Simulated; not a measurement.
# Si_Ca in CaO (Fm-3m), charge 0

One charge state (0) of a substitutional impurity in CaO (Fm-3m), run in a cell of 54 host atoms with 1 Ca taken out and 1 Si put in.

Calculated with an electronic-structure code; plane-wave PAW DFT, r2SCAN; relaxation and single points of a defect supercell.

### 1. The starting structure

The cell holds 54 atoms: 26 Ca, 27 O and 1 Si. Its edges and angles: a = 10.173 Å, b = 10.173 Å, c = 10.173 Å, α = 60.0°, β = 60.0°, γ = 60.0°. It derives from CaO (space group Fm-3m). Nearest the centre at fractional (0.667, 0.667, 0.333): Si51 at 0.00 Å, O28 at 2.40 Å, O44 at 2.40 Å, O32 at 2.40 Å, O34 at 2.40 Å, O46 at 2.40 Å, O50 at 2.40 Å, Ca21 at 3.39 Å.

The host's dielectric constants go in as inputs: 3.85 for the electrons alone, 16.67 with the ions, computed on the host (DFPT, PBEsol, on the r2SCAN cell), and a cell off the functional's own equilibrium shifts the ionic part.

The cell's shortest repeat is 10.2 Å.

### 2. Geometry, r2SCAN

Random displacements of about 0.05 Å break the site symmetry at the start, so that the relaxation can reach a distorted minimum if there is one. Forces are taken at one point at (¼, ¼, ¼).

The input, q0.relax/input.yaml:

```yaml
crystal:
  lattice:
    - [0.0, 7.19307716, 7.19307716]
    - [7.19307716, 0.0, 7.19307716]
    - [7.19307716, 7.19307716, 0.0]
  atoms:
    - { symbol: Ca, position: [0.0, 0.0, 0.0] }
    - { symbol: O, position: [0.16666667, 0.16666667, 0.16666667] }
    - { symbol: Ca, position: [0.0, 0.0, 0.33333333] }
    - { symbol: O, position: [0.16666667, 0.16666667, 0.5] }
    - { symbol: Ca, position: [0.0, 0.0, 0.66666667] }
    - { symbol: O, position: [0.16666667, 0.16666667, 0.83333333] }
    - { symbol: Ca, position: [0.0, 0.33333333, 0.0] }
    - { symbol: O, position: [0.16666667, 0.5, 0.16666667] }
    - { symbol: Ca, position: [0.0, 0.33333333, 0.33333333] }
    - { symbol: O, position: [0.16666667, 0.5, 0.5] }
    - { symbol: Ca, position: [0.0, 0.33333333, 0.66666667] }
    - { symbol: O, position: [0.16666667, 0.5, 0.83333333] }
    - { symbol: Ca, position: [0.0, 0.66666667, 0.0] }
    - { symbol: O, position: [0.16666667, 0.83333333, 0.16666667] }
    - { symbol: Ca, position: [0.0, 0.66666667, 0.33333333] }
    - { symbol: O, position: [0.16666667, 0.83333333, 0.5] }
    - { symbol: Ca, position: [0.0, 0.66666667, 0.66666667] }
    - { symbol: O, position: [0.16666667, 0.83333333, 0.83333333] }
    - { symbol: Ca, position: [0.33333333, 0.0, 0.0] }
    - { symbol: O, position: [0.5, 0.16666667, 0.16666667] }
    - { symbol: Ca, position: [0.33333333, 0.0, 0.33333333] }
    - { symbol: O, position: [0.5, 0.16666667, 0.5] }
    - { symbol: Ca, position: [0.33333333, 0.0, 0.66666667] }
    - { symbol: O, position: [0.5, 0.16666667, 0.83333333] }
    - { symbol: Ca, position: [0.33333333, 0.33333333, 0.0] }
    - { symbol: O, position: [0.5, 0.5, 0.16666667] }
    - { symbol: Ca, position: [0.33333333, 0.33333333, 0.33333333] }
    - { symbol: O, position: [0.5, 0.5, 0.5] }
    - { symbol: Ca, position: [0.33333333, 0.33333333, 0.66666667] }
    - { symbol: O, position: [0.5, 0.5, 0.83333333] }
    - { symbol: Ca, position: [0.33333333, 0.66666667, 0.0] }
    - { symbol: O, position: [0.5, 0.83333333, 0.16666667] }
    - { symbol: Ca, position: [0.33333333, 0.66666667, 0.33333333] }
    - { symbol: O, position: [0.5, 0.83333333, 0.5] }
    - { symbol: Ca, position: [0.33333333, 0.66666667, 0.66666667] }
    - { symbol: O, position: [0.5, 0.83333333, 0.83333333] }
    - { symbol: Ca, position: [0.66666667, 0.0, 0.0] }
    - { symbol: O, position: [0.83333333, 0.16666667, 0.16666667] }
    - { symbol: Ca, position: [0.66666667, 0.0, 0.33333333] }
    - { symbol: O, position: [0.83333333, 0.16666667, 0.5] }
    - { symbol: Ca, position: [0.66666667, 0.0, 0.66666667] }
    - { symbol: O, position: [0.83333333, 0.16666667, 0.83333333] }
    - { symbol: Ca, position: [0.66666667, 0.33333333, 0.0] }
    - { symbol: O, position: [0.83333333, 0.5, 0.16666667] }
    - { symbol: Ca, position: [0.66666667, 0.33333333, 0.33333333] }
    - { symbol: O, position: [0.83333333, 0.5, 0.5] }
    - { symbol: Ca, position: [0.66666667, 0.33333333, 0.66666667] }
    - { symbol: O, position: [0.83333333, 0.5, 0.83333333] }
    - { symbol: Ca, position: [0.66666667, 0.66666667, 0.0] }
    - { symbol: O, position: [0.83333333, 0.83333333, 0.16666667] }
    - { symbol: Si, position: [0.66666667, 0.66666667, 0.33333333] }
    - { symbol: O, position: [0.83333333, 0.83333333, 0.5] }
    - { symbol: Ca, position: [0.66666667, 0.66666667, 0.66666667] }
    - { symbol: O, position: [0.83333333, 0.83333333, 0.83333333] }
  host:
    repeats: [3, 3, 3]
    atoms:
      - { symbol: Ca, position: [0.0, 0.0, 0.0] }
      - { symbol: O, position: [0.5, 0.5, 0.5] }
basis:
  ecutwfc: 500
  xc_grid: 2
hamiltonian:
  xc: r2scan
  pseudopotentials: { kind: paw, paw: { folder: soft_1 } }
kpoints:
  mp_grid: { grid: [1, 1, 1], shift: [0.25, 0.25, 0.25] }
scf:
  occupations: { method: fixed }
  max_iter: 100
output:
  forces: true
  charged_corrections:
    epsilon: 3.85
    static_epsilon: 16.67
    defect_position: [0.666667, 0.666667, 0.333333]
relax:
  f_tol: 0.02
  max_steps: 80
  random_displacement: { amplitude: 0.05, seed: 3764 }
checkpoint:
  write: "../q0.relax.run"
  compress: false
  write_wavefunctions: true
  write_every: 100000
```

The run is started by

```console
$ dft run input.yaml --threads 4 --pin off --max-ram 15073MiB --backend cpu --events-out ev --progress --plain --runs-dir out
```

Numbers of over 12 decimals in the logs are rounded to 6 here.

The log of the run:

```text
[... repeated set-up lines and file paths are left out, and long positions are rounded to six places ...]
Engine: dft, aarch64-unknown-linux-gnu
Pseudopotentials: kind: paw
Pseudopotential: Ca, paw, valence charge 10, recommended cutoff 500 eV (meta_gga), soft_1/Ca.paw
Pseudopotential: O, paw, valence charge 6, recommended cutoff 500 eV (meta_gga), soft_1/O.paw
Pseudopotential: Si, paw, valence charge 4, recommended cutoff 500 eV (meta_gga), soft_1/Si.paw
Functional definition: r2SCAN
  parameter k0 = 0.174
  parameter k1 = 0.065
  parameter a1 = 4.9479
  exchange = r2scan_x(k0 = k0, k1 = k1, a1 = a1)
  correlation = r2scan_c
Crystal: 54 atoms, lattice volume = 744.345 Å³
Basis set: ecut = 500 eV, 18883 PW (Γ), exchange–correlation on 150×150×150 points (8 copies of the dense FFT grid, shifted against one another)
Bands: 267, of which v1, the nominal top of the filled ones, is band 213 counted from 1 (212 counted from 0)
Symmetry: 1 space group operations
k-points: 1
Non-local potential: Ca, projectors of the file, l = 0: 3, l = 1: 2, l = 2: 2
Non-local potential: O, projectors of the file, l = 0: 2, l = 1: 2, l = 2: 1
Non-local potential: Si, projectors of the file, l = 0: 2, l = 1: 2, l = 2: 1
PAW form: soft (Blöchl's): semilocal exchange-correlation on the pseudo side does not see the compensation charge
PAW frozen core: Ca, regenerated for the run's functional (the file was generated under x = pbe(κ = 0.804, μ = 0.219515), c = pbe(β = 0.066725))
PAW frozen core: O, regenerated for the run's functional (the file was generated under x = pbe(κ = 0.804, μ = 0.219515), c = pbe(β = 0.066725))
PAW frozen core: Si, regenerated for the run's functional (the file was generated under x = pbe(κ = 0.804, μ = 0.219515), c = pbe(β = 0.066725))
PAW one-centre angular grid: Ca, 302 points (default); XC on 160 Gauss nodes
PAW one-centre angular grid: O, 302 points (default); XC on 160 Gauss nodes
PAW one-centre angular grid: Si, 302 points (default); XC on 160 Gauss nodes
Initial density: superposition of atomic densities (chi_scale 0.1, normalization cell, long waves kept (reshape's long-wave potential 0.26 eV rms))
Initial wavefunctions: pseudopotential atomic-orbital guess
Functional: x = r2scan, c = r2scan; τ floored in thin density (d = 2e-4 eV/Å³)
SCF iter   1: F=—  HF=-63459.847617 eV  |F-HF|=—  |Δ(HF+E_count)|=         —  Δρ=9.36e-2  dr2=8.80e1  dr2_τ=1.53e0  ethr=3.10e-3  ⟨swp⟩=15.0  Hψ=1707  notcnv=0  defer=51
preconditioner: auto → Resta (q_TF=auto, 2.486 Å⁻¹)  ε∞=3.1  [insulator: Δε(μ)=0.026 eV  Ē_g=18.181 eV  n_scr=180 (ndim 8)  ℏωp=26.3 eV  f_vac=0.000  ε∞_Penn≈3.1]
SCF iter   2: F=—  HF=-63451.212213 eV  |F-HF|=—  |Δ(HF+E_count)|=    8.64e0  Δρ=4.30e-2  dr2=1.46e1  dr2_τ=2.29e0  ethr=3.10e-3  ⟨swp⟩=4.0  Hψ=511  notcnv=0  defer=51
SCF iter   3: F=—  HF=-63449.953469 eV  |F-HF|=—  |Δ(HF+E_count)|=    1.26e0  Δρ=1.83e-2  dr2=2.55e0  dr2_τ=1.94e-1  ethr=3.10e-3  ⟨swp⟩=2.0  Hψ=396  notcnv=0  defer=51
SCF iter   4: F=—  HF=-63450.915312 eV  |F-HF|=—  |Δ(HF+E_count)|=   9.62e-1  Δρ=6.58e-3  dr2=3.21e-1  dr2_τ=2.46e-2  ethr=6.00e-4  ⟨swp⟩=5.0  Hψ=505  notcnv=0  defer=51
SCF iter   5: F=—  HF=-63451.007629 eV  |F-HF|=—  |Δ(HF+E_count)|=   9.23e-2  Δρ=1.79e-3  dr2=2.19e-2  dr2_τ=2.39e-3  ethr=7.53e-5  ⟨swp⟩=2.0  Hψ=323  notcnv=0  defer=51
SCF iter   6: F=—  HF=-63451.011333 eV  |F-HF|=—  |Δ(HF+E_count)|=   3.70e-3  Δρ=1.12e-3  dr2=7.24e-3  dr2_τ=8.99e-4  ethr=5.14e-6  ⟨swp⟩=5.0  Hψ=335  notcnv=0  defer=52
SCF iter   7: F=—  HF=-63451.011640 eV  |F-HF|=—  |Δ(HF+E_count)|=   3.06e-4  Δρ=2.19e-4  dr2=2.36e-4  dr2_τ=3.85e-5  ethr=1.70e-6  ⟨swp⟩=2.0  Hψ=376  notcnv=0  defer=52
SCF iter   8: F=—  HF=-63451.011824 eV  |F-HF|=—  |Δ(HF+E_count)|=   1.85e-4  Δρ=1.08e-4  dr2=7.24e-5  dr2_τ=8.46e-6  ethr=5.55e-8  ⟨swp⟩=3.0  Hψ=431  notcnv=0  defer=52
SCF iter   9: F=-63451.011814 eV  HF=-63451.011817 eV  |F-HF|=2.18e-6  |Δ(HF+E_count)|=   7.55e-6  Δρ=3.02e-5  dr2=5.83e-6  dr2_τ=7.82e-7  ethr=2.35e-9  ⟨swp⟩=3.0  Hψ=830  notcnv=0
SCF 1 converged in 9 iterations: F = -63451.011814 eV  dr2 = 5.83e-6
  greatest PAW one-centre occupation: 0.995 electrons in one spin orbital (limit 2), on the Ca atom at site 46 (counted from 0), in its partial waves of l = 0
relax step   1: F+E_penalty+E_count = -63451.01181443 eV  Δ(F+E_penalty+E_count) = +0.000e0 eV  max|allowed force component| = 9.798e-1 eV/Å  Δτ_max = 0.0000 Å  (9 SCF iters, dr2 threshold 1.00e-5 eV, accepted)
[... the SCF cycles and remarks between the steps are left out from here to the last step ...]
relax step   2: F+E_penalty+E_count = -63450.79653756 eV  Δ(F+E_penalty+E_count) = +2.153e-1 eV  max|allowed force component| = 9.517e-1 eV/Å  Δτ_max = 0.1429 Å  (7 SCF iters, dr2 threshold 6.00e-5 eV, rejected (line search))
relax step   3: F+E_penalty+E_count = -63451.57051246 eV  Δ(F+E_penalty+E_count) = -5.587e-1 eV  max|allowed force component| = 2.957e-1 eV/Å  Δτ_max = 0.0683 Å  (9 SCF iters, accepted)
relax step   4: F+E_penalty+E_count = -63451.67133224 eV  Δ(F+E_penalty+E_count) = -1.008e-1 eV  max|allowed force component| = 5.191e-1 eV/Å  Δτ_max = 0.0596 Å  (7 SCF iters, dr2 threshold 5.46e-6 eV, accepted)
relax step   5: F+E_penalty+E_count = -63451.90485347 eV  Δ(F+E_penalty+E_count) = -2.335e-1 eV  max|allowed force component| = 9.892e-1 eV/Å  Δτ_max = 0.1488 Å  (7 SCF iters, dr2 threshold 2.45e-5 eV, accepted)
relax step   6: F+E_penalty+E_count = -63451.92416032 eV  Δ(F+E_penalty+E_count) = -1.931e-2 eV  max|allowed force component| = 3.277e0 eV/Å  Δτ_max = 0.1949 Å  (7 SCF iters, dr2 threshold 1.00e-4 eV, accepted)
relax step   7: F+E_penalty+E_count = -63452.32274308 eV  Δ(F+E_penalty+E_count) = -3.986e-1 eV  max|allowed force component| = 1.548e0 eV/Å  Δτ_max = 0.1092 Å  (6 SCF iters, dr2 threshold 1.00e-4 eV, accepted)
relax step   8: F+E_penalty+E_count = -63452.58364282 eV  Δ(F+E_penalty+E_count) = -2.609e-1 eV  max|allowed force component| = 2.636e-1 eV/Å  Δτ_max = 0.2000 Å  (7 SCF iters, dr2 threshold 1.00e-4 eV, accepted)
relax step   9: F+E_penalty+E_count = -63452.68460623 eV  Δ(F+E_penalty+E_count) = -1.010e-1 eV  max|allowed force component| = 4.118e-1 eV/Å  Δτ_max = 0.2000 Å  (7 SCF iters, dr2 threshold 4.34e-6 eV, accepted)
relax step  10: F+E_penalty+E_count = -63452.73299328 eV  Δ(F+E_penalty+E_count) = -4.839e-2 eV  max|allowed force component| = 6.944e-2 eV/Å  Δτ_max = 0.0875 Å  (6 SCF iters, dr2 threshold 1.06e-5 eV, accepted)
relax step  11: F+E_penalty+E_count = -63452.73320441 eV  Δ(F+E_penalty+E_count) = -2.111e-4 eV  max|allowed force component| = 3.458e-2 eV/Å  Δτ_max = 0.0205 Å  (6 SCF iters, accepted)
SCF iter   1: F=—  HF=-63452.731492 eV  |F-HF|=—  |Δ(HF+E_count)|=         —  Δρ=5.09e-4  dr2=1.13e-3  dr2_τ=2.07e-2  ethr=2.35e-6  ⟨swp⟩=5.0  Hψ=633  notcnv=0  defer=51
SCF iter   2: F=—  HF=-63452.732798 eV  |F-HF|=—  |Δ(HF+E_count)|=   1.31e-3  Δρ=2.35e-4  dr2=2.58e-4  dr2_τ=3.05e-5  ethr=2.64e-7  ⟨swp⟩=2.0  Hψ=496  notcnv=0  defer=52
SCF iter   3: F=—  HF=-63452.732802 eV  |F-HF|=—  |Δ(HF+E_count)|=   4.11e-6  Δρ=8.97e-5  dr2=4.39e-5  dr2_τ=6.70e-6  ethr=6.06e-8  ⟨swp⟩=2.0  Hψ=394  notcnv=0  defer=48
SCF iter   4: F=—  HF=-63452.734241 eV  |F-HF|=—  |Δ(HF+E_count)|=   1.44e-3  Δρ=2.78e-5  dr2=4.26e-6  dr2_τ=7.55e-7  ethr=1.03e-8  ⟨swp⟩=2.0  Hψ=328  notcnv=0  defer=48
SCF iter   5: F=—  HF=-63452.734243 eV  |F-HF|=—  |Δ(HF+E_count)|=   2.28e-6  Δρ=7.61e-6  dr2=3.51e-7  dr2_τ=5.88e-8  ethr=1.00e-9  ⟨swp⟩=2.0  Hψ=328  notcnv=0  defer=48
SCF iter   6: F=-63452.734243 eV  HF=-63452.734243 eV  |F-HF|=2.34e-8  |Δ(HF+E_count)|=   1.72e-7  Δρ=3.87e-6  dr2=7.59e-8  dr2_τ=1.04e-8  ethr=2.35e-11  ⟨swp⟩=4.0  Hψ=779  notcnv=0
SCF 12 converged in 6 iterations: F = -63452.734243 eV  dr2 = 7.59e-8
relax step  12: F+E_penalty+E_count = -63452.73424301 eV  Δ(F+E_penalty+E_count) = -1.039e-3 eV  max|allowed force component| = 6.670e-3 eV/Å  Δτ_max = 0.0100 Å  (6 SCF iters, accepted)
NSCF: frozen V_eff on 1 k-points
the band table was solved once a step of the walk had ended and its energy, with any forces and stress, was formed, with the checks that follow a solve (1242 applications of the Hamiltonian). They found nothing against the state; [...]
iter 1 solved again at ethr=1.77e-11 eV; its pass at ethr=3.10e-3 eV (dr2=7.53e-8 eV) is discarded
SCF iter   1: F=—  HF=-63452.734243 eV  |F-HF|=—  |Δ(HF+E_count)|=         —  Δρ=3.87e-6  dr2=7.59e-8  dr2_τ=1.04e-8  ethr=1.77e-11  ⟨swp⟩=1.0  Hψ=745  notcnv=0
SCF iter   2: F=-63452.734243 eV  HF=-63452.734243 eV  |F-HF|=5.91e-9  |Δ(HF+E_count)|=   2.36e-9  Δρ=1.57e-6  dr2=1.21e-8  dr2_τ=2.78e-9  ethr=1.77e-11  ⟨swp⟩=4.0  Hψ=672  notcnv=0
SCF 13 converged in 2 iterations: F = -63452.734243 eV  dr2 = 1.21e-8
NSCF: frozen V_eff on 1 k-points
the band table was solved once a step of the walk had ended and its energy, with any forces and stress, was formed, with the checks that follow a solve (868 applications of the Hamiltonian). They found nothing against the state; [...]
SCF converged after 2 iterations
Free energy (F): -63452.734243 eV
Harris-Foulkes:  -63452.734243 eV  (|F-HF|=5.91e-9)
Internal energy: -63452.734243 eV  (E = F + TS)
E sigma→0 (E₀):  -63452.734243 eV
Fermi energy:    9.980276 eV
--- Per-component energies (eV) ---
  E_band       = -2974.601669
  E_kinetic    = 11312.690362
  E_local      = -23956.933029  (includes V_loc(G=0)·N_el)
  E_nonlocal   = 3747.854364
  E_hartree    = 8024.559981
  E_xc         = -5330.031853
  E_vxc        = -7567.519977  (∫ρ·V_xc dr)
  E_paw        = -27613.874482  (= ΣΔE_a)
  E_vpaw       = -3024.368738  (= ΣTr[D̂ρ^β])
  E_aug_tail   = 0.007223  (compensation charges beyond the density's cutoff)
  E_vtau       = 464.546374  (kinetic-family band-sum trace: ∫τ·v_τ [+ j·A + Jᵃ·Aᵃ] dr)
  E_ewald      = -29630.330662
  E_core_change = -6.676147  (= ΣΔE_core)
  E_smearing   = -0.000000  (= −TS)
  E_closure    = 0.000000  (closes the sum)
  Σ components = -63452.734243   (vs F -63452.734243, Δ=0.00e0)
--- Forces (eV/Å), atoms counted from 1 ---
  atom   1  Ca    -0.00242954    -0.00182069     0.00623471
  atom   2  O      0.00112541     0.00176682    -0.00104213
  [... 25 atoms left out ...]
  atom  28  O     -0.00398299    -0.00251417     0.00533425
  [... 3 atoms left out ...]
  atom  32  O      0.00286208     0.00373306    -0.00254413
  atom  33  Ca     0.00145493     0.00009750    -0.00529014
  atom  34  O     -0.00445589    -0.00305592     0.00452563
  atom  35  Ca     0.00176606     0.00195819    -0.00269291
  [... 8 atoms left out ...]
  atom  44  O      0.00298605     0.00191058    -0.00230756
  atom  45  Ca     0.00134882     0.00090491    -0.00502136
  atom  46  O     -0.00268735    -0.00470968     0.00239861
  [... 3 atoms left out ...]
  atom  50  O      0.00313425     0.00227429    -0.00361830
  atom  51  Si    -0.00514573    -0.00424863     0.00288493
  [... 3 atoms left out ...]
  max |Σ_I F_I| component: 1.03e-2 eV/Å
--- Band table (eV) ---
  k-point 0: bands = ["-31.9500", "-31.9218", "-31.9203", "-31.7693", [... 259 left out ...] "15.6638", "15.6813", "15.7419", "15.7520"]
--- Relaxed structure (12 steps of the walk, 11 accepted, 0 SCFs on fresh bases) ---
  F+E_penalty+E_count = -63452.73424301 eV   max|allowed force component| = 6.670e-3 eV/Å
  atoms:
    - { symbol: Ca, position: [-0.001501, 0.000339, 0.003113] }
    - { symbol: O, position: [0.165731, 0.167653, 0.168697] }
    [... 25 atoms left out ...]
    - { symbol: O, position: [0.478367, 0.480272, 0.518613] }
    [... 3 atoms left out ...]
    - { symbol: O, position: [0.536724, 0.814205, 0.170035] }
    - { symbol: Ca, position: [0.336568, 0.658701, 0.339920] }
    - { symbol: O, position: [0.477817, 0.857804, 0.518355] }
    - { symbol: Ca, position: [0.345270, 0.668331, 0.652599] }
    [... 8 atoms left out ...]
    - { symbol: O, position: [0.812342, 0.538563, 0.170076] }
    - { symbol: Ca, position: [0.656815, 0.338439, 0.339960] }
    - { symbol: O, position: [0.855976, 0.479681, 0.518357] }
    [... 3 atoms left out ...]
    - { symbol: O, position: [0.812458, 0.814302, 0.169246] }
    - { symbol: Si, position: [0.686512, 0.688374, 0.271863] }
    [... 3 atoms left out ...]
```

The job ended after 3.1 min (4 threads of Arm Neoverse V2, shared host; peak memory 1.9 GiB; 12 min of CPU time).

Relaxation path:

```
step  energy less that of the first step (eV)  largest force component (eV/Å)
   1                                   0.0000                          0.9798
   2                                   0.2153                          0.9517
   3                                  -0.5587                          0.2957
   4                                  -0.6595                          0.5191
   5                                  -0.8930                          0.9892
   6                                  -0.9123                          3.2770
   7                                  -1.3109                          1.5479
   8                                  -1.5718                          0.2636
   9                                  -1.6728                          0.4118
  10                                  -1.7212                          0.0694
  11                                  -1.7214                          0.0346
  12                                  -1.7224                          0.0067
```

Relaxation step 2 was tried and not accepted.

The atoms that moved most (Å, from the sites as typed, ahead of the random displacement, the mean shift of all atoms taken out):

```
atom      dx      dy      dz  length
Si51  -0.293  -0.293   0.298   0.511
 O32  -0.121   0.295   0.125   0.342
 O44   0.295  -0.120   0.125   0.342
 O50  -0.126  -0.125  -0.288   0.339
 O46  -0.021   0.301   0.015   0.302
 O34   0.301  -0.021   0.015   0.302
 O28  -0.015  -0.016  -0.299   0.300
Ca53  -0.101  -0.101   0.008   0.144
```

The largest force component ends at 0.0067 eV/Å, within the tolerance of 0.02 eV/Å. The energy fell by 1.72 eV, counted from the randomly displaced start.

Neighbours of Si51 at the end:

```
atom  distance (Å)
 O44         1.826
 O32         1.826
 O50         1.827
 O34         3.017
 O46         3.018
 O28         3.020
Ca13         3.094
Ca37         3.094
Ca49         3.098
```

Among the atoms that came to bonding distance: O32–Si51 1.83 Å (from 2.40); O44–Si51 1.83 Å (from 2.40); O50–Si51 1.83 Å (from 2.40).

(Continued in part 2 of 2.)

[Logs are printed without paths, hosts, clocks, repeated set-up lines and the standing remarks that a program may print on its own settings, such as how far it seeks lower states.]

[Hosts, paths, dates, database ids (printed as entryN), source tags and the programs' standing remarks are cut or masked in the printed files.]

[A defect's name tells the site on which it was built; relaxed atoms can leave that site.]

[For some hosts the program warned that the k-mesh of the response run may be too coarse for force constants and the static dielectric constant; such warnings are not shown here.]
